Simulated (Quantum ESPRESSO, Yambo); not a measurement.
# A GW run on SiC (P6_3mc) in Yambo, with inputs changed, part 2 of 2

A base run on SiC (P6_3mc), then changed inputs.

Yambo 5.3.0; PBE and many-body steps on it, plane waves. Known limits of the many-body steps: not at the basis limit; coarse k mesh.

So far. Step 2 (Base): The gap on the mesh goes from 3.01 eV to 3.87 eV, a correction of +0.86 eV. Step 3 (Field direction): Against G0W0 in Yambo (3×3×2 mesh, 413 bands, screening to 231.3 eV, Godby-Needs plasmon pole), the gap moves by +0.079 eV.

## Step 4: Scissors in G

Level of this step: G0W0 on PBE, plane waves, norm-conserving pseudopotentials (Yambo).

Contents of gw7.in:

```
HF_and_locXC
gw0
dyson
ppa
em1d
rim_cut
RandQpts= 1000000
RandGvec= 1 RL
EXXRLvcs= 74 Ry
VXCRLvcs= 296 Ry
Chimod= "HARTREE"
% BndsRnXp
 1 | 413 |
%
NGsBlkXp= 17 Ry
% LongDrXp
 1 | 1 | 1 |
%
% GbndRnge
 1 | 413 |
%
DysSolver= "n"
ExtendOut
PPAPntXp= 27.21138 eV
% QPkrange
 1 | 1 | 15 | 18 |
 3 | 3 | 15 | 18 |
%
% GfnQP_E
 1.0 | 1.0 | 1.0 |
%
```

Run with:

```bash
OMP_NUM_THREADS=1 mpirun -n 4 yambo -F gw7.in -J gw7,gw2_W -C gw7 > gw7.log
```

Output:

```text
 Yambo, version 5.3.0

 [02] CORE Variables Setup
 =========================

  [... cell, symmetries and grids as in the set-up ...]

  [02.05] Energies & Occupations
  ==============================

  [X] === General ===
  [X] Electronic Temperature                        :  0.000000  0.000000 [eV K]
  [X] Bosonic    Temperature                        :  0.000000  0.000000 [eV K]
  [X] Finite Temperature mode                       : no
  [X] El. density                                   :  0.38786E+24 [cm-3]
  [X] Fermi Level                                   :  9.607050 [eV]

  [X] === Gaps and Widths ===
  [X] Conduction Band Min                           :  3.011370 [eV]
  [X] Valence Band Max                              :  0.000000 [eV]
  [X] Filled Bands                                  :  16
  [X] Empty Bands                                   :    17   989
  [X] Direct Gap                                    :  3.856449 [eV]
  [X] Direct Gap localized at k                     :  3
  [X] Indirect Gap                                  :  3.011370 [eV]
  [X] Indirect Gap between kpts                     :  1  3
  [X] Last valence band width                       :  2.457014 [eV]
  [X] 1st conduction band width                     :  2.308218 [eV]

 [03] Transferred momenta grid and indexing
 ==========================================

 IBZ Q-points                                      :   6
 BZ  Q-points                                      :  18

 K/Q-points units:
 rlu = crystal or reduced units; cc = cartesian coordinates; iku = interal k-units

 Q [1]          [rlu]:  0.000000  0.000000  0.000000
 Q [2]          [rlu]:  0.000000  0.000000 -0.500000
 Q [3]          [rlu]:  0.31044E-17  0.33333       0.0000
[...]
[G+QP] Indirect Gap between kpts                  :  1  3
  [G+QP] Last valence band width                    :  2.457014 [eV]
  [G+QP] 1st conduction band width                  :  2.308218 [eV]

  [coarse-grid] Minimum Bare Gap        [ev]:  3.011370
  [coarse-grid] Minimum Gap Correction  [ev]:  1.000000

  Eqp @ K [1]
  -15.51356 -14.33437 -14.29736 -11.93680  -8.63786  -4.39338  -4.35289  -1.18941
   -1.18941    -0.727271    -0.727271    -0.584893    -0.584893    -0.528970E-1 -0.131708E-8   0.00000
   6.111053  6.690528  7.311363  7.336206  7.992913  7.992913  8.017479  8.017479
[...]
Eqp @ K [2]
[...]
Eqp @ K [3]
[...]
Eqp @ K [4]
[...]
Eqp @ K [5]
[...]
Eqp @ K [6]
[...]
4.245385  4.245396  7.694619  7.694638  7.723711  7.723721  9.797940  9.797946
   11.28846  11.28850  11.63001  11.63002  11.83675  11.83676  13.12845  13.12845

 [06] Dipoles
 ============

  [06.01] Setup: observables and procedures
  =========================================

 [07] Dynamic Dielectric Matrix (PPA)
 ====================================

   Sc/G bands                                       :     1   413
   Sc/G damping                                     :  0.100000 ev
   Sc bands terminator                              : no
   Sx RL components                                 :   5987

   QP @ state[ 1 ] K range                          :  1  1
   QP @ state[ 1 ] b range                          :  15  18
   QP @ state[ 2 ] K range                          :  3  3
   QP @ state[ 2 ] b range                          :  15  18
   GF energies kind                                 : Perdew, Burke & Ernzerhof(X)+Perdew, Burke & Ernzerhof(C)+ user defined corrections @E
   GF WF`s kind                                     : Perdew, Burke & Ernzerhof(X)+Perdew, Burke & Ernzerhof(C)
   Xs energies kind                                 : Perdew, Burke & Ernzerhof(X)+Perdew, Burke & Ernzerhof(C)
   Xs WF`s kind                                     : Perdew, Burke & Ernzerhof(X)+Perdew, Burke & Ernzerhof(C)

 [12] Game Over & Game summary
```

Numbers from this step:

```yaml
g0w0_gap_on_the_points_computed: 3.982 eV
starting_gap_on_the_mesh: 3.011 eV
k_of_the_valence_top: 0, 0, 0
k_of_the_conduction_bottom: 0, 0.3333, 0
least_direct_g0w0_gap_on_the_computed_points: 4.927 eV
z_at_the_valence_top: 0.7921
z_at_the_conduction_bottom: 0.8232
```

The program's own table gives 4.159 eV, which is too large where the input levels are shifted: this version takes Σc at the unshifted level E₀, yet steps from the shifted one. The value above is the Newton step from E₀, E₀ + Z(Σc + Σx − Vxc), rebuilt from the printed columns.

## Step 5: More bands than the database holds

gw8.in, as its differences from gw7.in of step 4:

```diff
@@ -12,3 +12,3 @@
 % BndsRnXp
- 1 | 413 |
+ 1 | 2967 |
 %
@@ -19,3 +19,3 @@
 % GbndRnge
- 1 | 413 |
+ 1 | 2967 |
 %
@@ -28,4 +28 @@
 %
-% GfnQP_E
- 1.0 | 1.0 | 1.0 |
-%
```

Run with:

```bash
OMP_NUM_THREADS=1 mpirun -n 4 yambo -F gw8.in -J gw8 -C gw8 > gw8.log
```

Output:

```text
 Yambo, version 5.3.0

 [02] CORE Variables Setup
 =========================

  [... cell, symmetries and grids as in the set-up ...]

  [02.05] Energies & Occupations
  ==============================

  [X] === General ===
  [X] Electronic Temperature                        :  0.000000  0.000000 [eV K]
  [X] Bosonic    Temperature                        :  0.000000  0.000000 [eV K]
  [X] Finite Temperature mode                       : no
  [X] El. density                                   :  0.38786E+24 [cm-3]
  [X] Fermi Level                                   :  9.607050 [eV]

  [X] === Gaps and Widths ===
  [X] Conduction Band Min                           :  3.011370 [eV]
  [X] Valence Band Max                              :  0.000000 [eV]
  [X] Filled Bands                                  :  16
  [X] Empty Bands                                   :    17   989
  [X] Direct Gap                                    :  3.856449 [eV]
  [X] Direct Gap localized at k                     :  3
  [X] Indirect Gap                                  :  3.011370 [eV]
  [X] Indirect Gap between kpts                     :  1  3
  [X] Last valence band width                       :  2.457014 [eV]
  [X] 1st conduction band width                     :  2.308218 [eV]

 [03] Transferred momenta grid and indexing
 ==========================================

 IBZ Q-points                                      :   6
 BZ  Q-points                                      :  18

 K/Q-points units:
 rlu = crystal or reduced units; cc = cartesian coordinates; iku = interal k-units

 Q [1]          [rlu]:  0.000000  0.000000  0.000000
 Q [2]          [rlu]:  0.000000  0.000000 -0.500000
 Q [3]          [rlu]:  0.31044E-17  0.33333       0.0000
 Q [4]          [rlu]:  0.31044E-17  0.33333     -0.50000
 Q [5]          [rlu]:  0.333333  0.333333  0.000000
 Q [6]          [rlu]:  0.333333  0.333333 -0.500000

 [04] Coloumb potential Random Integration (RIM)
 ===============================================

  [04.01] RIM initialization
  ==========================

  * Diagonal components only detected *

  8 x (sBL volume)        :  0.198010 [a.u.]
  sBZ random points       :  1000000
  Points outside the sBZ  :   7994252
  RL volume               :  0.445522 [a.u.]
  Integrated volume       :  0.445842 [a.u.]

  [04.02] RIM integrals
  =====================

  Gamma point sphere radius             :  0.105725 [a.u.]
  Points outside the sphere             :   812974
  [Int_sBZ(q=0) 1/q^2]*(Vol_sBZ)^(-1/3) =:  7.219046
                                 should be <:  7.795600

  Summary of Coulomb integrals for non-metallic bands |Q|[au] RIM/Bare

  Q [1] 0.100000E-4 0.926041 * Q [2] 0.165080 0.635036
  Q [3] 0.416089 1.145420 * Q [4] 0.447640 1.089992
  Q [5] 0.720687 1.044714 * Q [6] 0.739352 1.038534

 [05] Dipoles
 ============

  [05.01] Setup: observables and procedures
  =========================================

  [WARNING] [x,Vnl] slows the Dipoles computation. To neglect it rename the ns.kb_pp file
```

The run stopped with an error.

The fault put into this input: more bands than the database holds.

## Step 6: Side by side

```csv
run,mesh,bands,screening cutoff (eV),DFT gap (eV),gap on the mesh (eV),direct (eV)
base,3×3×2,413,231.3,3.011,3.875,4.818
field direction,3×3×2,413,231.3,3.011,3.954,4.897
scissors in G,3×3×2,413,231.3,3.011,3.982,4.927
```

## Step 7: Outcome

```yaml
base: 3.875 eV
field_direction: 3.954 eV
scissors_in_g: 3.982 eV
known_limits: not at the basis limit; coarse k mesh
```

What this shows: Field direction: +0.079 eV against base (keys changed: LongDrXp). Scissors in G: +0.108 eV against base (keys changed: GfnQP_E). Bands and cutoff are finite, so the gap is not at the basis limit. The miss can reach some tenths of an eV and take either sign; the mesh is an error of its own. In the G0W0 runs levels were corrected at 2 k points alone, so a gap called «on the mesh» is the least over those, and an edge elsewhere would be missed. A denser mesh or path gives a starting gap of 2.23 eV: the GW mesh misses a band edge, so its gaps are not the fundamental one. The 3×3×2 mesh is coarse for this cell, which bears on the long-range parts of exchange and screening.

[Paths, hosts, dates, memory and timing lines, banners, echoed tables and standing remarks are left out of the program output.]

[Logs are printed without paths, hosts, clocks, repeated set-up lines and the standing remarks that a program may print on its own settings, such as how far it seeks lower states.]

[Runs of the session that timed out or met a known fault of the program may be left out.]

[Hosts, paths, dates, database ids (printed as entryN), source tags and the programs' standing remarks are cut or masked in the printed files.]

[This study's Quantum ESPRESSO runs used version 7.5.]
